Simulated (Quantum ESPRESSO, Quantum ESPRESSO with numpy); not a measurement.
## GaP: pressure against V/V0, fitted and tested on a withheld row

System: GaP, 1 Ga and 1 P in the cell, space group F-43m. Cell as run: a = 3.894, b = 3.894, c = 3.894 Å, angles 60.0, 60.0, 60.0°, 2 atoms. From the study “GaP: band edges against volume”.

Method: DFT PBE, scalar-relativistic, plane waves, PseudoDojo norm-conserving pseudopotentials, table sr-pbe-0.4.1-standard (Quantum ESPRESSO 7.5). Settings shared by all rows: cutoff 80 Ry, 8×8×8 k-mesh. A parabola through the 4 volumes nearest rest with the conduction minimum at Γ gives dE_g/dlnV = -8.14 eV at V/V0 = 1, and the pressures give a bulk modulus of 77 GPa there, so the gap moves by 106 meV/GPa. Semilocal functionals usually give gaps that are too small, and light masses that are too light along with them. Spin–orbit coupling is left out, which can shift and split bands of the heavier elements.

Symmetry fixes shape and sites; hole masses are thermal values and scatter by a few per cent.

Results; the value marked ? is withheld:

```tsv
V/V0	pressure (GPa)
0.88	13.13
0.91	9.01
0.94	5.51
0.96	3.49
0.98	1.67
1	0.04
1.02	?
1.04	-2.72
1.06	-3.88
```

Fit the rows given and predict the pressure at V/V0 = 1.02.

**Law.** The bulk modulus is B = −dP/d ln V, and it changes with volume, so the pressure is fitted as a parabola in u = ln(V/0.98). In symbols, P = c0 + c1 u + c2 u², with pressure in GPa.

**Fit.** Least squares on 8 rows gives c0 = 1.6492, c1 = -85.3755 and c2 = 194.977.

```tsv
V/V0	u	computed	fit	computed − fit
0.88	-0.10763	13.13	13.097	0.033
0.91	-0.074108	9.01	9.047	-0.037
0.94	-0.041673	5.51	5.546	-0.036
0.96	-0.020619	3.49	3.492	-0.002
0.98	0	1.67	1.649	0.021
1	0.020203	0.04	0.004	0.036
1.04	0.059423	-2.72	-2.736	0.016
1.06	0.078472	-3.88	-3.850	-0.030
```

At V = 0.98, where u = 0, the slope gives B = −dP/d ln V = 85.4 GPa. The fit crosses zero pressure at u = 0.0203, V = 1.

**Prediction.** At V/V0 = 1.02, u = 0.040005, so the law predicts -1.454 GPa. The computed value is -1.41 GPa, 0.044 above the prediction. The row lies between fitted rows, so this is an interpolation. The miss is 1.5 times the rms residual of the fit, 0.029.

Measured cost of this study's runs, whether or not they are used above (Quantum ESPRESSO's pw.x, PBE, GaP, 2 atoms, cutoff 80 Ry), all on 4 MPI ranks of Arm Neoverse V2, shared host:

| run | k-mesh | dense mesh | runs | wall time |
| --- | --- | --- | --- | --- |
| SCF | 6×6×6 | – | 1 | 3.2 s |
| cell relaxation | 8×8×8 | – | 1 | 31 s |
| SCF | 8×8×8 | – | 10 | 6 to 7.2 s each |
| states at fixed density | 16×16×16 | 16×16×16 | 7 | 19 to 21 s each |
| bands at fixed density | – | – | 32 | 3.2 to 35 s each |
| states at fixed density | 14×14×14 | 14×14×14 | 2 | 15 s each |

Each time is that of one step. Some steps read the files of earlier runs, which need not all be listed here.

[Launcher and loader lines and one remark on files are left out of these logs.]

[Logs are printed without paths, hosts, clocks, repeated set-up lines and the standing remarks that a program may print on its own settings, such as how far it seeks lower states.]

[Hosts, paths, dates, database ids (printed as entryN), source tags and the programs' standing remarks are cut or masked in the printed files.]
